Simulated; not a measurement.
# CdS (F-43m): V_Cd, q = +1, part 2 of 2

Aim: the structure, spin and electronic states of V_Cd in CdS (F-43m) with charge +1. The model is a cell of 54 host atoms with 1 Cd taken out.

Plane-wave PAW DFT, r2SCAN; relaxation and single points of a defect supercell at fixed charge in a uniform background.

So far: Starting point; Relaxing the atoms, r2SCAN.

### Step 3. Single point

Level of this step: plane-wave PAW DFT, r2SCAN; single point of a charged defect supercell on the structure relaxed with r2SCAN; PAW set soft_1.

Defect states can disperse in a cell of this size, so the energy is taken again at a 2×2×2 shifted mesh, on the relaxed structure. This run also reports how far each state near the gap is spread, and the spin density at the nuclei.

The sampling is now a 2×2×2 shifted mesh.

Input file qp1_M1.point/input.yaml:

```yaml
crystal:
  checkpoint: "../qp1_M1.relax.run"
  host: checkpoint
total_charge: 1
basis:
  ecutwfc: 500
  xc_grid: 2
hamiltonian:
  xc: r2scan
  pseudopotentials: { kind: paw, paw: { folder: soft_1 } }
kpoints:
  mp_grid: { grid: [2, 2, 2], shift: [0.5, 0.5, 0.5] }
magnetization:
  spin_polarized: true
  initial_magnetization: 1
  spin_locking: { lock_magnetization: hard }
scf:
  occupations: { method: fermi_dirac, width: 0.01 }
  max_iter: 100
output:
  forces: true
  eigenvalues: true
  charged_corrections:
    epsilon: 6.49
    static_epsilon: 10.34
    defect_position: [0.666667, 0.333333, 0.666667]
  eigenstates: { localisation: true }
  populations: true
  efg: {}
checkpoint:
  read: "../qp1_M1.relax.run"
  write: "../qp1_M1.point.run"
  compress: false
  write_wavefunctions: false
  write_every: 100000
```

On the command line:

```bash
> dft run input.yaml --threads 6 --pin off --max-ram 37683MiB --backend cuda --events-out ev --progress --plain --runs-dir out
```

Numbers of over 12 decimals in the logs are rounded to 6 here.

What it wrote:

```text
[...]
crystal.checkpoint: the structure is that of <dir>, a `relax` run, at its step 5: its result, under r2scan at a charge of 1 e; 53 atoms read, 0 with a starting moment; crystal.structure_sha256 for this input is
Cd: output.efg is read without spin–orbit coupling, which moves field gradients at and beside such atoms by some per cent and up to a factor of two; PAW files take it under magnetization.noncollinear and magnetization.spin_orbit
[...]
concurrent solve slots: 4 of 6 are kept, ahead of what memory takes: no pass of the eigensolver takes more rounds on 4
[...]
GPU FFT provider: cuFFT
GPU libraries: cuBLAS 13.8.2, cuFFT 12.4.0, cuSOLVER 12.3.4
Crystal: 53 atoms, lattice volume = 1371.338 Å³
Basis set: ecut = 500 eV, 34717 PW (Γ), exchange–correlation on 192×192×192 points (8 copies of the dense FFT grid, shifted against one another)
Bands: 410, of which v1, the nominal top of the filled ones, is band 341 counted from 1 (340 counted from 0)
Symmetry: 1 space group operations
[...]
k-points: 4 of 8 (time reversal used)
[...]
Stability of the state it starts from, as read at its close in the collinear treatment: not read, because the mixer in use, unlike msr1, does not test its closes by its own steps (another_mixer); its run was given moments
Starting moments: Σ|m| = 1 μB on 53 of 53 sites; this step starts from the density that it was given
[...]
GPU buffer pool allocated for 884736 grid points (all kernels)
[...]
SCF iter  17: F=-239476.047852 eV  HF=-239476.047852 eV  |F-HF|=2.78e-8  |Δ(HF+E_count)|=   9.84e-9  Δρ=4.86e-7 (↑4.44e-7 ↓4.86e-7)  dr2=1.14e-8  dr2_τ=6.03e-11  dr2_m=4.64e-10  M=1.000 μB ∫|m|=2.289 μB  ethr=4.97e-12  ⟨swp⟩=3.8  Hψ=8629  notcnv=0
SCF 1 converged in 17 iterations: F = -239476.047852 eV  dr2 = 1.14e-8
[...]
this state was not tested for a lower state beside it, because the mixer in use, unlike msr1, does not test its closes by its own steps (another_mixer; see scf.mixing.algorithm and scf.lower_state_search)
SCF converged after 17 iterations
Magnetization: 1.0000 μB (341.0000 up, 340.0000 down)
Absolute magnetization: 2.2991 μB (∫|ρ↑−ρ↓|, with the PAW one-centre terms)
[...]
Per-site moments (μB) at R_I (Å): [(-0.00263976, 1.047631), (0.049105, 1.051733), (-0.00293126, 1.048807), [... 50 left out ...]
Free energy (F): -239476.047852 eV
[...]
Internal energy: -239476.042928 eV  (E = F + TS)
E sigma→0 (E₀):  -239476.045390 eV
Entropy (-TS):   -0.004924 eV (-0.093 meV/atom)
Fermi energy:    5.775497 (↑ 5.770368, ↓ 5.831984) eV
[...]
--- Forces (eV/Å), atoms counted from 1 ---
  atom   1  Cd     0.00756286     0.00456189     0.02297591
  atom   2  S      0.00071668     0.01156492     0.00685701
  [... 2 atoms left out ...]
  atom   5  Cd     0.00748169    -0.00092943     0.00809330
  [... 3 atoms left out ...]
  atom   9  Cd     0.02885322     0.02103901     0.01159258
  [... 12 atoms left out ...]
  atom  22  S     -0.03745859    -0.05600148    -0.08593890
  [... 1 atom left out ...]
  atom  24  S     -0.02637372    -0.03337051    -0.01904405
  [... 3 atoms left out ...]
  atom  28  S     -0.03172526    -0.01465470    -0.02430369
  atom  29  Cd     0.15544431    -0.04285001    -0.00443246
  [... 7 atoms left out ...]
  atom  37  Cd     0.02672325     0.03096557     0.02613239
  [... 2 atoms left out ...]
  atom  40  S     -0.01930089    -0.03773391    -0.02442178
  atom  41  Cd    -0.03671228     0.19571443    -0.00906766
  [... 3 atoms left out ...]
  atom  45  Cd    -0.06705153    -0.04329941     0.17761538
  [... 8 atoms left out ...]
  max |Σ_I F_I| component: 3.89e-3 eV/Å
--- PAW observables at the nuclei: V_zz in 10²¹ V/m², potentials from the cell's mean, atoms counted from 1 ---
  [... 8 lines on atoms farther from the defect left out ...]
  atom   5  Cd V_zz =    +2.599607   η = 0.8929   by run symmetry: allowed
            electrostatic potential = -7703.728107 V   contact ρ = 1092708.808316 e/Å³   contact ρ_s (e/Å³): all electrons -0.539868, valence -0.512290
  [... 6 lines on atoms farther from the defect left out ...]
  atom   9  Cd V_zz =    +2.558180   η = 0.9414   by run symmetry: allowed
[...]
atom  22  S  V_zz =    +0.679284   η = 0.1671   by run symmetry: allowed
[...]
atom  24  S  V_zz =    +2.983666   η = 0.2209   by run symmetry: allowed
[...]
atom  28  S  V_zz =    +3.160999   η = 0.2058   by run symmetry: allowed
[...]
atom  29  Cd V_zz =    -4.288126   η = 0.1228   by run symmetry: allowed
[...]
atom  37  Cd V_zz =    +2.875363   η = 0.9023   by run symmetry: allowed
[...]
atom  40  S  V_zz =    +3.162228   η = 0.2073   by run symmetry: allowed
[...]
atom  41  Cd V_zz =    -4.634443   η = 0.1172   by run symmetry: allowed
[...]
atom  45  Cd V_zz =    -4.763239   η = 0.0770   by run symmetry: allowed
[...]
--- Charged-cell corrections in eV (Makov–Payne, q = +1.000 e, ε = 6.490 of the electrons, 10.340 with the ions) ---
[...]
E_corr1          = +0.288404  (monopole, q²α_M/2εL)
  F Makov-Payne    = n/a  (the rows are of the electrons' constant alone; dft place-levels tells what screens the charge)
[...]
--- Band table (eV; the first three rows and the last of 8) ---
[...]
[... further k-points left out ...]
--- Löwdin populations: 53 sites ---
  site symbol       q [e]    m [muB]
     0     Cd     18.6988    -0.0002
     1      S      7.0429     0.0665
  [... 2 atoms left out ...]
     4     Cd     18.6937    -0.0009
  [... 3 atoms left out ...]
     8     Cd     18.6939    -0.0009
  [... 12 atoms left out ...]
    21      S      6.8938     0.1971
  [... 1 atom left out ...]
    23      S      6.8809     0.3222
  [... 3 atoms left out ...]
    27      S      6.8784     0.3305
    28     Cd     18.7031    -0.0005
  [... 7 atoms left out ...]
    36     Cd     18.6939    -0.0009
  [... 2 atoms left out ...]
    39      S      6.8787     0.3295
    40     Cd     18.7036    -0.0005
  [... 3 atoms left out ...]
    44     Cd     18.7030    -0.0005
  [... 8 atoms left out ...]
  spilling = 0.006973 (of n_electrons = 681.000000)
```

Elapsed: 31 s, on 1 × NVIDIA H100 80GB HBM3 with 6 threads of AMD EPYC 7R13 (Zen 3), shared host; peak memory 3.8 GiB; 2 min of CPU time.

Reading the cycles: dr2 is the Hartree energy of the density residual (eV), the measure of convergence; HF is the Harris–Foulkes estimate of the energy, which meets the free energy F at convergence.

Under r2SCAN at a 2×2×2 shifted mesh the largest force component on this structure is 0.20 eV/Å, so it isn't at rest in these settings.

States next to the filling edge at the first k-point, on the run's own zero (eigenstates.tsv). The participation number counts the atoms that a state is spread over, of 53; bands count from 0.

```tsv
spin	band	energy (eV)	occupation	participation	largest share on	share
down	334	5.451	1.00	33.7	S47	0.06
down	335	5.534	1.00	29.8	S44	0.07
down	336	5.538	1.00	29.7	S22	0.07
down	337	5.731	1.00	6.8	S22	0.34
down	338	5.758	1.00	25.3	S24	0.11
down	339	5.761	1.00	24.7	S28	0.09
down	340	6.068	0.00	8.7	S24	0.29
down	341	6.070	0.00	8.5	S40	0.23
down	342	8.074	0.00	51.7	Cd15	0.02
down	343	9.245	0.00	50.5	Cd23	0.03
down	344	9.527	0.00	46.5	Cd21	0.05
up	334	5.422	1.00	30.7	S24	0.05
up	335	5.443	1.00	27.4	S40	0.10
up	336	5.444	1.00	27.4	S24	0.10
up	337	5.479	1.00	37.1	S22	0.08
up	338	5.590	1.00	37.2	S24	0.05
up	339	5.593	1.00	37.4	S40	0.04
up	340	5.908	0.00	36.9	S47	0.04
up	341	5.910	0.00	36.7	S47	0.04
up	342	8.050	0.00	51.7	Cd15	0.02
up	343	9.223	0.00	50.7	Cd23	0.02
up	344	9.511	0.00	47.0	Cd21	0.05
```

Löwdin populations of the atoms near the centre, and their excess over far atoms of the same element, which can also hold differences between inequivalent host sites (the log counts sites from 0):

```tsv
atom	distance from the centre (Å)	electrons	excess
S22	2.29	6.894	-0.169
S40	2.57	6.879	-0.184
S24	2.57	6.881	-0.182
S28	2.58	6.878	-0.184
Cd45	4.03	18.703	0.005
Cd29	4.04	18.703	0.005
Cd41	4.04	18.704	0.005
Cd37	4.11	18.694	-0.004
```

The largest moments in the atoms' spheres: S28 0.22, S40 0.22, S24 0.22, S22 0.14, S16 0.05, S2 0.05 μB.

From the caveats of place-levels on the r2SCAN run of this state at a 2×2×2 shifted mesh, each cut to its opening words:

- charge +1 (1 μB): a band-filling correction moves a carrier to the host's band edge, which changes its energy by -0.157 eV
- charge +1 (1 μB): its alignment with the host at atomic sites is doubtful: the mean over the far sites moves by -0.1140 eV from their farther parts to their nearer, more than [...]
- charge +1 (1 μB): flagged: stability check not made

### Step 4. Summary of results

| Quantity | Value |
| --- | --- |
| charge | +1 |
| total moment | 1.00 μB, locked in the input |
| energy gained in the first finished relaxation of this state as set up | 0.46 eV, from the randomly displaced start |
| largest displacement from the ideal sites | 0.25 Å |
| atoms nearest to the centre | S 2.29, S 2.57, S 2.57, S 2.58, Cd 4.03, Cd 4.04, Cd 4.04 Å |
| states at the filling edge | filled in part |
| largest moment in an atom's sphere | 0.22 μB on S28; 2 others come within a tenth of that |

What this shows: At charge +1 the cell relaxes by 0.46 eV from its start (a figure that depends in part on that start) in its first finished relaxation; after the last one (r2SCAN) atoms stand up to 0.25 Å from the ideal sites. place-levels (r2SCAN) holds charge +1 at 1 μB (lowest) and 3 μB (0.04 eV over the lowest), and puts (+1/0) at 0.00 eV (with band filling) above the valence top, with a gap of 1.54 eV. The energy fell by 0.459 eV from the randomly displaced start; against the sites as typed, S22 ends farthest off, by 0.25 Å, once the mean shift is taken out. Against a neutral run at the same places, place-levels reads the difference in charge as narrow (1.10 Å where it is widest against the cell, wide from 1.76 Å); the carrier so read can be that of either run. Under r2SCAN at a 2×2×2 shifted mesh, some levels at the filling edge are filled in part, under a smearing of 0.01 eV. Under r2SCAN at a 2×2×2 shifted mesh, the place-levels run that reads this state adds a band-filling term of -0.16 eV, which it does where it finds carriers beyond a band edge of the host. Limits: r2SCAN makes the gap too small and tends to spread out bound carriers; spin–orbit coupling, which can matter with heavy atoms, is left out; force components of up to 0.20 eV/Å remain in a run at the final settings.

[Logs are printed without paths, hosts, clocks, repeated set-up lines and the standing remarks that a program may print on its own settings, such as how far it seeks lower states.]

[Hosts, paths, dates, database ids (printed as entryN), source tags and the programs' standing remarks are cut or masked in the printed files.]

[A defect's name tells the site on which it was built; relaxed atoms can leave that site.]

[For some hosts the program warned that the k-mesh of the response run may be too coarse for force constants and the static dielectric constant; such warnings are not shown here.]
